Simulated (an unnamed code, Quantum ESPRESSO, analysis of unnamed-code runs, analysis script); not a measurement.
**AlP (F-43m):V_P, transition levels from a 54-atom cell (Quantum ESPRESSO)**

At which Fermi levels does V_P in AlP (F-43m) change its charge? Model: a cell of 54 host atoms with 1 P taken out.

Method: Quantum ESPRESSO plane-wave DFT, PBEsol, GBRV 1.5 PBEsol potentials, in Quantum ESPRESSO 7.5.

**1. Starting point**

The cell holds 53 atoms: 27 Al and 26 P. Cell: a = 11.598 Å, b = 11.598 Å, c = 11.598 Å, α = 60.0°, β = 60.0°, γ = 60.0°. It derives from AlP (space group F-43m). Nearest the centre at fractional (0.417, 0.417, 0.417): Al28 at 2.37 Å, Al32 at 2.37 Å, Al44 at 2.37 Å, Al27 at 2.37 Å, P24 at 3.87 Å, P16 at 3.87 Å, P10 at 3.87 Å, P12 at 3.87 Å.

Structure file:

```
CELL_PARAMETERS angstrom
0.00000 8.20136 8.20136
8.20136 0.00000 8.20136
8.20136 8.20136 0.00000
ATOMIC_POSITIONS crystal
Al 0.00000 0.00000 0.00000
P 0.08333 0.08333 0.08333
Al 0.00000 0.00000 0.33333
P 0.08333 0.08333 0.41667
Al 0.00000 0.00000 0.66667
P 0.08333 0.08333 0.75000
Al 0.00000 0.33333 0.00000
P 0.08333 0.41667 0.08333
Al 0.00000 0.33333 0.33333
P 0.08333 0.41667 0.41667
Al 0.00000 0.33333 0.66667
P 0.08333 0.41667 0.75000
Al 0.00000 0.66667 0.00000
P 0.08333 0.75000 0.08333
Al 0.00000 0.66667 0.33333
P 0.08333 0.75000 0.41667
Al 0.00000 0.66667 0.66667
P 0.08333 0.75000 0.75000
Al 0.33333 0.00000 0.00000
P 0.41667 0.08333 0.08333
Al 0.33333 0.00000 0.33333
P 0.41667 0.08333 0.41667
Al 0.33333 0.00000 0.66667
P 0.41667 0.08333 0.75000
Al 0.33333 0.33333 0.00000
P 0.41667 0.41667 0.08333
Al 0.33333 0.33333 0.33333
Al 0.33333 0.33333 0.66667
P 0.41667 0.41667 0.75000
Al 0.33333 0.66667 0.00000
P 0.41667 0.75000 0.08333
Al 0.33333 0.66667 0.33333
P 0.41667 0.75000 0.41667
Al 0.33333 0.66667 0.66667
P 0.41667 0.75000 0.75000
Al 0.66667 0.00000 0.00000
P 0.75000 0.08333 0.08333
Al 0.66667 0.00000 0.33333
P 0.75000 0.08333 0.41667
Al 0.66667 0.00000 0.66667
P 0.75000 0.08333 0.75000
Al 0.66667 0.33333 0.00000
P 0.75000 0.41667 0.08333
Al 0.66667 0.33333 0.33333
P 0.75000 0.41667 0.41667
Al 0.66667 0.33333 0.66667
P 0.75000 0.41667 0.75000
Al 0.66667 0.66667 0.00000
P 0.75000 0.75000 0.08333
Al 0.66667 0.66667 0.33333
P 0.75000 0.75000 0.41667
Al 0.66667 0.66667 0.66667
P 0.75000 0.75000 0.75000
```

Known beforehand: the electronic dielectric constant, 8.58, and the static one, 10.80, from a response run on this crystal (DFPT, PBEsol, ph.x of Quantum ESPRESSO) at that run's own cell.

The cell's shortest repeat is 11.6 Å.

**2. Quantum ESPRESSO: the charge states**

Each charge needs its own total energy at its own relaxed structure. Quantum ESPRESSO starts from the structures that the unnamed code relaxed in the same cell. A uniform background keeps charged cells neutral.

Method: Quantum ESPRESSO plane-wave DFT, PBEsol, GBRV 1.5 PBEsol potentials. One state in full; the table below says how the others differ.

The input, pw.in:

```
&CONTROL
  calculation = 'relax'
  prefix = 'pwscf'
  outdir = './tmp'
  pseudo_dir = './pseudo'
  tprnfor = .true.
  disk_io = 'low'
  nstep = 70
  forc_conv_thr = 0.00078
  etot_conv_thr = 0.0001
/
&SYSTEM
  ibrav = 0
  nat = 53
  ntyp = 2
  ecutwfc = 40
  ecutrho = 324
  nbnd = 110
  occupations = 'fixed'
  tot_charge = -1
  nosym = .true.
/
&ELECTRONS
  conv_thr = 5d-08
  electron_maxstep = 100
  mixing_beta = 0.5
/
&IONS
  ion_dynamics = 'bfgs'
/
ATOMIC_SPECIES
Al    26.9815 al_pbesol_v1.uspp.F.UPF
P     30.9738 p_pbesol_v1.5.uspp.F.UPF
CELL_PARAMETERS angstrom
   0.0000000000    8.2013632410    8.2013632410
   8.2013632410    0.0000000000    8.2013632410
   8.2013632410    8.2013632410    0.0000000000
ATOMIC_POSITIONS crystal
Al    -0.0008859859   -0.0009907251    0.0012750090
P      0.0832139758    0.0829946386    0.0838141556
[... 9 atom lines left out ...]
P      0.0792666135    0.4172668975    0.7477254078
[... 3 atom lines left out ...]
P      0.1077396405    0.7391406646    0.4111945305
[... 7 atom lines left out ...]
P      0.4174518185    0.0790533668    0.7476969758
[... 1 atom line left out ...]
P      0.4083050668    0.4081345725    0.1094543633
Al     0.3244498660    0.3244109519    0.3805536040
Al     0.3279261675    0.3277330604    0.6237186980
P      0.4087069916    0.4084633750    0.7364831362
[... 1 atom line left out ...]
P      0.4206818755    0.7482501457    0.0827977683
Al     0.3773167434    0.6344087157    0.3335713284
[... 6 atom lines left out ...]
P      0.7394410122    0.1075105767    0.4112430244
[... 3 atom lines left out ...]
P      0.7485362002    0.4204746282    0.0828328896
Al     0.6346278706    0.3770524264    0.3336377947
[... 8 atom lines left out ...]
P      0.7546345924    0.7545101658    0.7418143912
K_POINTS crystal
1
0.25 0.25 0.25 1.0
```

The input, pp_potential.in:

```
&INPUTPP
  prefix = 'pwscf'
  outdir = './tmp'
  filplot = 'potential.dat'
  plot_num = 11
/
&PLOT
  nfile = 1
  filepp(1) = 'potential.dat'
  iflag = 3
  output_format = 6
  fileout = 'potential.cube'
/
```

Command:

```bash
OMP_NUM_THREADS=1 mpirun -n 4 pw.x -in pw.in > pw.out
OMP_NUM_THREADS=1 mpirun -n 4 pp.x -in pp_potential.in > pp_potential.out
```

Output:

```text
[shortened: banners, details of potentials and solvers, and blank lines are left out]
     bravais-lattice index     =            0
     lattice parameter (alat)  =      21.9179  a.u.
     unit-cell volume          =    7445.3435 (a.u.)^3
     number of atoms/cell      =           53
     number of atomic types    =            2
     number of electrons       =       212.00
     number of Kohn-Sham states=          110
     kinetic-energy cutoff     =      40.0000  Ry
     charge density cutoff     =     324.0000  Ry
     scf convergence threshold =      5.0E-08
     mixing beta               =       0.5000
     number of iterations used =            8  plain     mixing
     energy convergence thresh.=      1.0E-04
     force convergence thresh. =      7.8E-04
     Exchange-correlation= SLA  PW   PSX  PSC
                           (   1   4  10   8   0   0   0)
     nstep                     =           70
     crystal axes: (cart. coord. in units of alat)
               a(1) = (   0.000000   0.707107   0.707107 )
               a(2) = (   0.707107   0.000000   0.707107 )
               a(3) = (   0.707107   0.707107   0.000000 )
     PseudoPot. # 1 for Al read from file:
     al_pbesol_v1.uspp.F.UPF
     Pseudo is Ultrasoft + core correction, Zval =  3.0
[...]
PseudoPot. # 2 for P  read from file:
     p_pbesol_v1.5.uspp.F.UPF
     Pseudo is Ultrasoft + core correction, Zval =  5.0
[...]
atomic species   valence    mass     pseudopotential
     Al                3.00    26.98150     Al( 1.00)
     P                 5.00    30.97380     P ( 1.00)
     No symmetry found
     site n.     atom                  positions (alat units)
         1        Al     tau(   1) = (   0.0002010   0.0002751  -0.0013270  )
[...]
number of k points=     1
                       cart. coord. in units 2pi/alat
        k(    1) = (   0.1767767   0.1767767   0.1767767), wk =   2.0000000
     Dense  grid:   733645 G-vectors     FFT dimensions: ( 125, 125, 125)
     Smooth grid:   254491 G-vectors     FFT dimensions: (  90,  90,  90)
     starting charge     210.9324, renormalised to     212.0000
     Self-consistent Calculation
     iteration #  1     ecut=    40.00 Ry     beta= 0.50
     total energy              =    -583.19091758 Ry
     estimated scf accuracy    <       2.36359576 Ry
     iteration #  2     ecut=    40.00 Ry     beta= 0.50
[...]
total energy              =    -583.58042318 Ry
     estimated scf accuracy    <       0.00000038 Ry
     iteration # 12     ecut=    40.00 Ry     beta= 0.50
[...]
k = 0.1768 0.1768 0.1768 ( 31782 PWs)   bands (ev):
    -6.5802  -6.0060  -5.6816  -5.6644  -5.6561  -5.4722  -5.4601  -5.4197
[...]
highest occupied, lowest unoccupied level (ev):     5.8120    6.6259
!    total energy              =    -583.58042323 Ry
     estimated scf accuracy    <       0.00000003 Ry
[...]
convergence has been achieved in  12 iterations
     Forces acting on atoms (cartesian axes, Ry/au):
     atom    1 type  1   force =    -0.00008165   -0.00006566    0.00007211
[...]
Total force =     0.001976     Total SCF correction =     0.000381
[...]
bfgs converged in   1 scf cycles and   0 bfgs steps
[...]
End of BFGS Geometry Optimization
     Final energy             =    -583.5804232289 Ry
[...]
ATOMIC_POSITIONS (crystal)
Al              -0.0008859859       -0.0009907251        0.0012750090
[...]
JOB DONE.
```

Run time: 42 s. Hardware: 4 MPI ranks of AMD EPYC 9R45, shared host; peak memory 3.3 GiB.

The runs, on 4 MPI ranks of AMD EPYC 9R45, shared host:

```
charge  moment held (μB)                      k-points   occupations    outcome  force calls  largest force component (eV/Å)     time
    −1           no spin        one point at (¼, ¼, ¼)         fixed  converged            1                           0.013     42 s
    −1           no spin  2×2×2 shifted by half a step         fixed  converged            1                            0.24  1.8 min
    +1           no spin        one point at (¼, ¼, ¼)         fixed  converged            1                           0.014     47 s
    +1           no spin  2×2×2 shifted by half a step         fixed  converged            1                           0.100  2.2 min
    +3           no spin        one point at (¼, ¼, ¼)  0.01 eV wide  converged            1                           0.013     51 s
    +3           no spin  2×2×2 shifted by half a step  0.01 eV wide  converged            1                            0.23  2.5 min
    +2                 1        one point at (¼, ¼, ¼)  0.01 eV wide  converged            1                          0.0082     86 s
    +2                 1  2×2×2 shifted by half a step  0.01 eV wide  converged            1                            0.25  4.3 min
     0                 1        one point at (¼, ¼, ¼)         fixed  converged            1                           0.010     80 s
     0                 1  2×2×2 shifted by half a step         fixed  converged            1                            0.17  3.9 min
```

**3. Corrections and levels**

A charged cell interacts with its periodic copies and the background. The energy of a point charge, screened by the host's static dielectric constant, removes the leading part. The potential at far atoms (Gaussian weight of 0.7 Å), less the host's and less the model's, gives a shift, which enters times the charge.

The host is the defect-free supercell at the same k-points; band edges come from the unit cell, dense mesh. Chemical potentials: Al (fcc) and P (black phosphorus), in the same program.

Quantum ESPRESSO, by state, in eV:

```
charge  moment (μB)  energy over the host, electrons at the valence top  point-charge term  shift at far sites  its spread  correction
    −1            0                                             215.772              0.186              -0.117       0.022       0.304
    +1            0                                             213.608              0.186              -0.213       0.019      -0.027
    +3            0                                             214.280              1.677              -0.330       0.021       0.688
    +2            1                                             213.882              0.745              -0.251       0.033       0.244
     0            1                                             214.822              0.000              -0.163       0.035       0.000
```

Potentials at atomic sites for charge −1, some of the atoms:

```
atom  distance from the model charge, at the starting site (Å)  potential less the host's (eV)  point-charge model (eV)
Al28                                                     2.001                           0.303                    0.304
Al27                                                     2.123                           0.269                    0.267
 P26                                                     3.664                           0.057                    0.026
 P43                                                     3.861                          -0.039                    0.011
 P10                                                     3.920                          -0.147                    0.007
 P45                                                     3.933                          -0.150                    0.007
Al34                                                     4.446                          -0.132                   -0.024
Al38                                                     4.458                          -0.147                   -0.024
Al48                                                     4.611                          -0.113                   -0.031
Al50                                                     4.647                          -0.166                   -0.032
 P18                                                     5.444                          -0.151                   -0.062
 P49                                                     5.499                          -0.167                   -0.063
Al19                                                     5.952                          -0.133                   -0.052
Al21                                                     5.955                          -0.201                   -0.052
 P51                                                     6.635                          -0.178                   -0.063
 P20                                                     6.676                          -0.202                   -0.063
Al52                                                     7.089                          -0.184                   -0.065
 Al5                                                     7.097                          -0.203                   -0.077
```

Levels between the charges obtained, the lowest state of each, in eV from the valence top:

```
  level  corrected  uncorrected
(+3/+2)     -0.841       -0.397
(+2/+1)     -0.545       -0.275
 (+1/0)      1.240        1.214
 (0/−1)      1.254        0.950
```

Limit set by the element alone; other compounds of these elements are not counted. Chemical potentials from the elements' reference states: Al 0.00 eV, P -1.14 eV. Formation energy by charge state (Al-rich; gap 1.45 eV):

```
charge  at valence top (eV)  at conduction bottom (eV)  correction included (eV)
    +3                 3.23                       7.58                      0.69
    +2                 2.39                       5.29                      0.24
    +1                 1.84                       3.29                     -0.03
     0                 3.08                       3.08                      0.00
    −1                 4.34                       2.89                      0.30
```

```csv
Fermi level (eV),lowest formation energy (eV)
0.00,1.84
0.13,1.98
0.26,2.11
0.40,2.24
0.53,2.37
0.66,2.50
0.79,2.64
0.92,2.77
1.05,2.90
1.19,3.03
1.32,3.02
1.45,2.89
```

Limit set by the element alone; other compounds of these elements are not counted. Chemical potentials from the elements' reference states: P 0.00 eV, Al -1.14 eV. Formation energy by charge state (P-rich; gap 1.45 eV):

```
charge  at valence top (eV)  at conduction bottom (eV)  correction included (eV)
    +3                 4.37                       8.72                      0.69
    +2                 3.53                       6.43                      0.24
    +1                 2.99                       4.44                     -0.03
     0                 4.23                       4.23                      0.00
    −1                 5.48                       4.03                      0.30
```

```json
{"Fermi level (eV)": "0.00", "lowest formation energy (eV)": "2.99"}
{"Fermi level (eV)": "0.13", "lowest formation energy (eV)": "3.12"}
{"Fermi level (eV)": "0.26", "lowest formation energy (eV)": "3.25"}
{"Fermi level (eV)": "0.40", "lowest formation energy (eV)": "3.38"}
{"Fermi level (eV)": "0.53", "lowest formation energy (eV)": "3.51"}
{"Fermi level (eV)": "0.66", "lowest formation energy (eV)": "3.64"}
{"Fermi level (eV)": "0.79", "lowest formation energy (eV)": "3.78"}
{"Fermi level (eV)": "0.92", "lowest formation energy (eV)": "3.91"}
{"Fermi level (eV)": "1.05", "lowest formation energy (eV)": "4.04"}
{"Fermi level (eV)": "1.19", "lowest formation energy (eV)": "4.17"}
{"Fermi level (eV)": "1.32", "lowest formation energy (eV)": "4.16"}
{"Fermi level (eV)": "1.45", "lowest formation energy (eV)": "4.03"}
```

**4. What came out**

* gap of the host: 1.45 eV
* formation energy at charge plus 1, Fermi level at the valence top, the exchanged atoms from their elements: 2.99 eV
* formation energy at charge 0, Fermi level at the valence top, the exchanged atoms from their elements: 4.23 eV
* formation energy at charge minus 1, Fermi level at the valence top, the exchanged atoms from their elements: 5.48 eV

**Reading.** With Quantum ESPRESSO, V_P has (+1/0) at 1.24 and (0/−1) at 1.25 eV from the valence top, in doubt (see the remarks), in a gap of 1.45 eV (charges −1 to +3 were run). The largest correction, 0.688 eV at charge +3, is 1.677 eV from the point charge and -0.989 eV from the shift. Of the steps between neighbouring charges, (+3/+2) (-0.84 eV) and (+2/+1) (-0.55 eV) lie outside the gap. Where such a step puts a carrier into a host band, it costs more at these k-points than at the band edge (no band-filling term is applied), and its value means little; where the carrier stays bound, the too small gap or a large relaxation puts the step outside. (+1/0) stands at 1.24 eV corrected and at 1.38 eV with the shift of the neutral cell alone; the second value is within 0.25 eV of a band edge or past it. The correction assumes a bound carrier. At charge +2 and +3 the lowest empty level stands within 0.1 eV of the host's valence top or under it, so that hole isn't clearly bound. The largest move off an ideal site is 0.1 Å at charge +3 and 0.6 Å at −1; each charge was relaxed from one start, so a lower structure may have been missed. At the relaxations' single k-point the defect-free supercell missed the unit cell's energy by 0.09 eV an atom, so the energies were taken again on a 2×2×2 mesh, where forces reach 0.25 eV/Å: the structures are not quite minima there. Keep in mind: PBEsol makes the gap too small and tends to spread out bound carriers; force components of up to 0.25 eV/Å remain in a run at the final settings.

[Logs are printed without paths, hosts, clocks, repeated set-up lines and the standing remarks that a program may print on its own settings, such as how far it seeks lower states.]

[Hosts, paths, dates, database ids (printed as entryN), source tags and the programs' standing remarks are cut or masked in the printed files.]

[Where a table of states has a column of steps, it counts the stored structures, which are thinned; the runs took as many ionic steps or more.]

[For some hosts the program warned that the k-mesh of the response run may be too coarse for force constants and the static dielectric constant; such warnings are not shown here.]
